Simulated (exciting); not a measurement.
# Al K-edge absorption of RbAlF4, all-electron BSE, part 2 of 2

Aim: the Al K absorption edge of RbAlF4 with the electron–hole interaction treated explicitly, and what each term of the kernel does.

exciting sodium; X-ray absorption, core-level Bethe-Salpeter equation, exchange and statically screened direct term, Tamm-Dancoff, all-electron LAPW+lo LDA.

So far. Step 6 (Exchange alone): Maxima (height): 9.7 eV (0.68), 10.4 eV (0.71), 13.1 eV (0.37) and 18.9 eV (0.34). The spectrum is that of the independent-particle run within 1 %. Step 7 (Direct term alone): Maxima (height): 2.3 eV (1.00), 4.4 eV (0.81) and 8.4 eV (0.16). The spectrum is that of the singlet run within 1 %.

## (9) A changed run

In this try the input is made faulty on purpose, to show what that does.

File input.xml:

```
<input>
  <title>RbAlF4</title>
  <structure speciespath="." autormt="false" epslat="1.0e-5">
    <crystal>
      <basevect>6.9137519983 0.0000000000 0.0000000000</basevect>
      <basevect>0.0000000000 6.9137519983 0.0000000000</basevect>
      <basevect>0.0000000000 0.0000000000 11.9168019123</basevect>
    </crystal>
    <species speciesfile="Rb.xml" rmt="2.042">
      <atom coord="0.5000000000 0.5000000000 0.5000000000"/>
    </species>
    <species speciesfile="Al.xml" rmt="1.856">
      <atom coord="0.0000000000 0.0000000000 0.0000000000"/>
    </species>
    <species speciesfile="F.xml" rmt="1.346">
      <atom coord="0.0000000000 0.0000000000 0.7230000000"/>
      <atom coord="0.0000000000 0.0000000000 0.2770000000"/>
      <atom coord="0.0000000000 0.5000000000 0.0000000000"/>
      <atom coord="0.5000000000 0.0000000000 0.0000000000"/>
    </species>
  </structure>
  <groundstate do="skip" xctype="LDA_PW" ngridk="4 4 3" rgkmax="7" gmaxvr="14" nempty="8" swidth="0.001" maxscl="100" epsengy="1e-5"/>
  <xs xstype="BSE" ngridk="4 4 2" ngridq="4 4 2" vkloff="0.097 0.273 0.493" rgkmax="7" nempty="39" gqmax="3" lmaxapwwf="5" lmaxemat="2" broad="0.01654" tevout="true">
    <energywindow intv="54.752 56.369" points="440"/>
    <screening screentype="full" nempty="8"/>
    <BSE xas="true" xasspecies="2" xasatom="1" xasedge="K" bsetype="singlet" nstlxas="1 35"/>
    <qpointset>
      <qpoint>0 0 0</qpoint>
    </qpointset>
    <plan>
      <doonly task="scrgeneigvec"/>
      <doonly task="scrwritepmat"/>
      <doonly task="screen"/>
      <doonly task="scrcoulint"/>
    </plan>
  </xs>
</input>
```

File input.xml for the last start (plan only):

```
  <plan>
    <doonly task="bse"/>
  </plan>
```

Launch:

```console
$ OMP_NUM_THREADS=1 mpirun -n 2 exciting
$ OMP_NUM_THREADS=2 exciting
```

Numbers of over 12 decimals in the logs are rounded to 6 here.

Output:

```text
| EXCITING SODIUM started for task scrgeneigvec ( 401)                         =
One-shot GS runs for BSE calculations
One-shot GS runs for k+qmt/2 grids
Info(xsgeneigvec): Generating eigenvectors for Q-point      1
Using screening GS parameters.
Info(xsgeneigvec): Generation of eigenvectors finished
| EXCITING SODIUM started for task scrwritepmat ( 420)                         =
Info(writepmatxs): Momentum matrix elements finished
Info(scrwritepmat): Momentum matrix elements for screening finished
| EXCITING SODIUM started for task screen ( 430)                               =
[...]
Info(setup_bse_block): Setting up RR part of hamiltonian
Info(setup_bse_block): Singlet spin state
Info(bse): Diagonalizing RR Hamiltonian (TDA)
Info(bse): Invoking Lapack routine ZHEEVR
      2240 eigen solutions found in the interval:
         i1=       1 i2=    2240
Info(bse): Writing excition energies and oscillator strengths to text file.
Info(makespectrum_dist): Making spectrum using formula for coupling with time reversed AR basis.
Info(makespectrum_dist): Using formalism for vanishing momentum transfer.
Info(writederived): Writing quantities derived from the macroscopic dielectric function.
Info(bselauncher): Spectrum finished for iqmt=  1
Info(bselauncher): All done for BSE type singlet
```

Wall time 25 min (2 MPI ranks of Intel Xeon at 2.50GHz (Skylake/Cascade Lake), shared host).

The input has a fault: far too few empty states in the screening. The spectrum differs from the singlet run by 81 % r.m.s. Moving the earlier curve by -2.1 eV leaves 33 %. The highest maximum lies at -0.9 eV (1.33), against 2.3 eV (1.00). The first bright state moves from -0.68 to -1.04 eV. Too few states underscreen, so the attraction is too strong.

```tsv
E (eV)	first run	this run
-5.0	0.01	0.03
-4.0	0.02	0.04
-3.0	0.03	0.08
-2.0	0.05	0.25
-1.0	0.12	1.31
0.0	0.40	0.97
1.0	0.71	0.68
2.0	0.92	0.48
3.0	0.63	0.49
4.0	0.61	0.27
5.0	0.52	0.17
6.0	0.27	0.10
7.0	0.15	0.09
8.0	0.15	0.13
9.0	0.15	0.12
10.0	0.13	0.11
11.0	0.13	0.11
12.0	0.14	0.11
13.0	0.14	0.11
14.0	0.11	0.09
15.0	0.12	0.11
16.0	0.13	0.10
17.0	0.12	0.08
18.0	0.08	0.06
19.0	0.06	0.04
20.0	0.05	0.04
```

## (10) Ground state with other settings

In this try the input is made faulty on purpose, to show what that does.

File input.xml:

```
<input>
  <title>RbAlF4</title>
  <structure speciespath="." autormt="false" epslat="1.0e-5">
    <crystal>
      <basevect>6.9137519983 0.0000000000 0.0000000000</basevect>
      <basevect>0.0000000000 6.9137519983 0.0000000000</basevect>
      <basevect>0.0000000000 0.0000000000 11.9168019123</basevect>
    </crystal>
    <species speciesfile="Rb.xml" rmt="2.042">
      <atom coord="0.5000000000 0.5000000000 0.5000000000"/>
    </species>
    <species speciesfile="Al.xml" rmt="1.856">
      <atom coord="0.0000000000 0.0000000000 0.0000000000"/>
    </species>
    <species speciesfile="F.xml" rmt="1.346">
      <atom coord="0.0000000000 0.0000000000 0.7230000000"/>
      <atom coord="0.0000000000 0.0000000000 0.2770000000"/>
      <atom coord="0.0000000000 0.5000000000 0.0000000000"/>
      <atom coord="0.5000000000 0.0000000000 0.0000000000"/>
    </species>
  </structure>
  <groundstate do="fromscratch" xctype="LDA_PW" ngridk="4 4 3" rgkmax="3.5" gmaxvr="14" nempty="8" swidth="0.001" maxscl="100" epsengy="1e-5"/>
</input>
```

File SPECIES.xml, added lines:

```
<lo l="L">  <!-- L = 0, 1, 2 -->
  <wf matchingOrder="0" trialEnergy="0.1500" searchE="false"/>
  <wf matchingOrder="1" trialEnergy="0.1500" searchE="false"/>
  <wf matchingOrder="0" trialEnergy="0.9000" searchE="false"/>
</lo>
```

Launch:

```console
$ OMP_NUM_THREADS=1 mpirun -n 2 exciting
```

Output:

```text
EXCITING SODIUM started
********************************************************************************
* Ground-state run starting from atomic densities                              *
********************************************************************************
+ Starting initialization                                                      +
[... lattice and species ...]
 Spin treatment                             :    spin-unpolarised
 Number of Bravais lattice symmetries       :      16
[...]
+ Self-consistent loop stopped                                                 +
 STATE.OUT is written
********************************************************************************
* Groundstate module stopped                                                   *
********************************************************************************
 Total time spent (seconds)                 :        83.41
- CAUTION! Warnings have been written in file WARNING.OUT !                    -
| EXCITING SODIUM stopped                                                      =
[key lines of the parts left out:]
Total energy                               :     -3615.72533805
Fermi energy                               :         0.12652504
```

The job ended after 86 s (2 MPI ranks).

Against the second ground state the total energy moves by 9013 meV an atom and the gap by -0.83 eV.

## (11) A changed run

Changes to input.xml since step 10:

```diff
@@ -21,3 +21,20 @@
   </structure>
-  <groundstate do="fromscratch" xctype="LDA_PW" ngridk="4 4 3" rgkmax="3.5" gmaxvr="14" nempty="8" swidth="0.001" maxscl="100" epsengy="1e-5"/>
+  <groundstate do="skip" xctype="LDA_PW" ngridk="4 4 3" rgkmax="3.5" gmaxvr="14" nempty="8" swidth="0.001" maxscl="100" epsengy="1e-5"/>
+  <xs xstype="BSE" ngridk="4 4 2" ngridq="4 4 2" vkloff="0.097 0.273 0.493" rgkmax="3.5" nempty="39" gqmax="3" lmaxapwwf="5" lmaxemat="2" broad="0.01654" tevout="true">
+    <energywindow intv="54.737 56.354" points="440"/>
+    <screening screentype="full" nempty="62"/>
+    <BSE xas="true" xasspecies="2" xasatom="1" xasedge="K" bsetype="singlet" nstlxas="1 35"/>
+    <qpointset>
+      <qpoint>0 0 0</qpoint>
+    </qpointset>
+    <plan>
+      <doonly task="xsgeneigvec"/>
+      <doonly task="writepmatxs"/>
+      <doonly task="scrgeneigvec"/>
+      <doonly task="scrwritepmat"/>
+      <doonly task="screen"/>
+      <doonly task="scrcoulint"/>
+      <doonly task="exccoulint"/>
+    </plan>
+  </xs>
 </input>
```

File input.xml for the last start (plan only):

```
  <plan>
    <doonly task="bse"/>
  </plan>
```

Launch:

```console
$ OMP_NUM_THREADS=1 mpirun -n 2 exciting
$ OMP_NUM_THREADS=2 exciting
```

Output:

```text
| EXCITING SODIUM started for task xsgeneigvec ( 301)                          =
One-shot GS runs for BSE calculations
One-shot GS runs for k+qmt/2 grids
Info(xsgeneigvec): Generating eigenvectors for Q-point      1
Info(xsgeneigvec): Generation of eigenvectors finished
| EXCITING SODIUM started for task writepmatxs ( 320)                          =
Info(writepmatxs): Momentum matrix elements finished
| EXCITING SODIUM started for task scrgeneigvec ( 401)                         =
One-shot GS runs for BSE calculations
One-shot GS runs for k+qmt/2 grids
[...]
Info(setup_bse_block): Setting up RR part of hamiltonian
Info(setup_bse_block): Singlet spin state
Info(bse): Diagonalizing RR Hamiltonian (TDA)
Info(bse): Invoking Lapack routine ZHEEVR
      2240 eigen solutions found in the interval:
         i1=       1 i2=    2240
Info(bse): Writing excition energies and oscillator strengths to text file.
Info(makespectrum_dist): Making spectrum using formula for coupling with time reversed AR basis.
Info(makespectrum_dist): Using formalism for vanishing momentum transfer.
Info(writederived): Writing quantities derived from the macroscopic dielectric function.
Info(bselauncher): Spectrum finished for iqmt=  1
Info(bselauncher): All done for BSE type singlet
```

It took 35 min on 2 MPI ranks.

The input has a fault: the basis cutoff rgkmax is far too low. The spectrum differs from the singlet run by 19 % r.m.s. The highest maximum lies at 2.1 eV (0.86), against 2.3 eV (1.00). The first bright state moves from -0.68 to -1.01 eV. The lowest bare transition of this run lies at 0.19 eV, against 0.54. A small basis shifts bands and core levels against each other.

```tsv
E (eV)	first run	this run
-4.0	0.02	0.02
-3.0	0.03	0.04
-2.0	0.05	0.07
-1.0	0.12	0.22
0.0	0.40	0.56
1.0	0.71	0.82
2.0	0.92	0.85
3.0	0.63	0.47
4.0	0.61	0.55
5.0	0.52	0.50
6.0	0.27	0.24
7.0	0.15	0.15
8.0	0.15	0.14
9.0	0.15	0.16
10.0	0.13	0.14
11.0	0.13	0.13
12.0	0.14	0.13
13.0	0.14	0.13
14.0	0.11	0.11
15.0	0.12	0.12
16.0	0.13	0.14
17.0	0.12	0.11
18.0	0.08	0.08
19.0	0.06	0.06
20.0	0.05	0.05
```

## (12) The levels of theory side by side

```tsv
level	curve passes 0.15 (eV)	highest maximum (eV)	its height
IP	5.8	10.4	0.71
RPA	5.8	10.4	0.71
direct only	-0.8	2.3	1.00
singlet	-0.8	2.3	1.00
```

```tsv
E (eV)	IP	RPA	direct only	singlet
-3.0	0.00	0.00	0.03	0.03
-2.0	0.01	0.01	0.05	0.05
-1.0	0.01	0.01	0.12	0.12
0.0	0.01	0.01	0.41	0.40
1.0	0.01	0.01	0.71	0.71
2.0	0.02	0.02	0.93	0.92
3.0	0.04	0.04	0.62	0.63
4.0	0.06	0.06	0.61	0.61
5.0	0.09	0.09	0.52	0.52
6.0	0.17	0.17	0.27	0.27
7.0	0.23	0.23	0.15	0.15
8.0	0.33	0.33	0.15	0.15
9.0	0.54	0.54	0.15	0.15
10.0	0.68	0.67	0.13	0.13
11.0	0.61	0.61	0.13	0.13
12.0	0.37	0.37	0.14	0.14
13.0	0.37	0.37	0.14	0.14
14.0	0.31	0.31	0.11	0.11
15.0	0.26	0.26	0.12	0.12
16.0	0.24	0.24	0.13	0.13
17.0	0.24	0.24	0.11	0.12
18.0	0.27	0.27	0.08	0.08
19.0	0.33	0.33	0.06	0.06
20.0	0.26	0.26	0.05	0.05
```

## (13) Outcome

```yaml
absorber_and_edge: Al K, atom 2
surroundings: 2 F at 1.75 Å and 4 F at 1.83 Å (distorted octahedral, site symmetry 4/mmm)
first_bright_state: -0.68 eV from the Kohn–Sham onset, on this mesh
highest_maximum: 2.3 eV
cost_of_the_bse_run: 59 min on 2 MPI ranks of Intel Xeon at 2.50GHz (Skylake/Cascade Lake), shared host; the last task ran on as many threads
```

Is a core exciton bound? Yes on this mesh: the first bright state (over 5 % of the brightest) lies at -0.68 eV from the Kohn–Sham onset and at -1.23 eV from the lowest bare transition of its own mesh; weaker or dark states reach down to -2.68 eV. Changing the half width (eV) from 0.45 to 1.35 alters the spectrum by 27 % r.m.s. Exchange alone changes the independent-particle spectrum by 0.5 % r.m.s. Leaving exchange out of the full kernel changes the spectrum by 0.8 % r.m.s. With 32 k points the binding energies are rough, and fine structure above the first lines is partly noise of the mesh. Exchange and the short-range direct term aren't converged in the kernel cutoff. The zero comes from the unshifted 4×4×3 ground-state mesh; it is exact only where the band minimum lies on that mesh. The Kohn–Sham onset, 1502 eV, is no photon energy (tabulated edge of the element: 1559 eV): the scale needs a rigid shift. No quasiparticle correction widens the gap or stretches the bands. Vibrations and energy-dependent lifetimes are left out. The structure is a published determination, not relaxed.

[Banner, clock and machine lines of the logs are left out without a mark of their own.]

[Logs are printed without paths, hosts, clocks, repeated set-up lines and the standing remarks that a program may print on its own settings, such as how far it seeks lower states.]

[Hosts, paths, dates, database ids (printed as entryN), source tags and the programs' standing remarks are cut or masked in the printed files.]
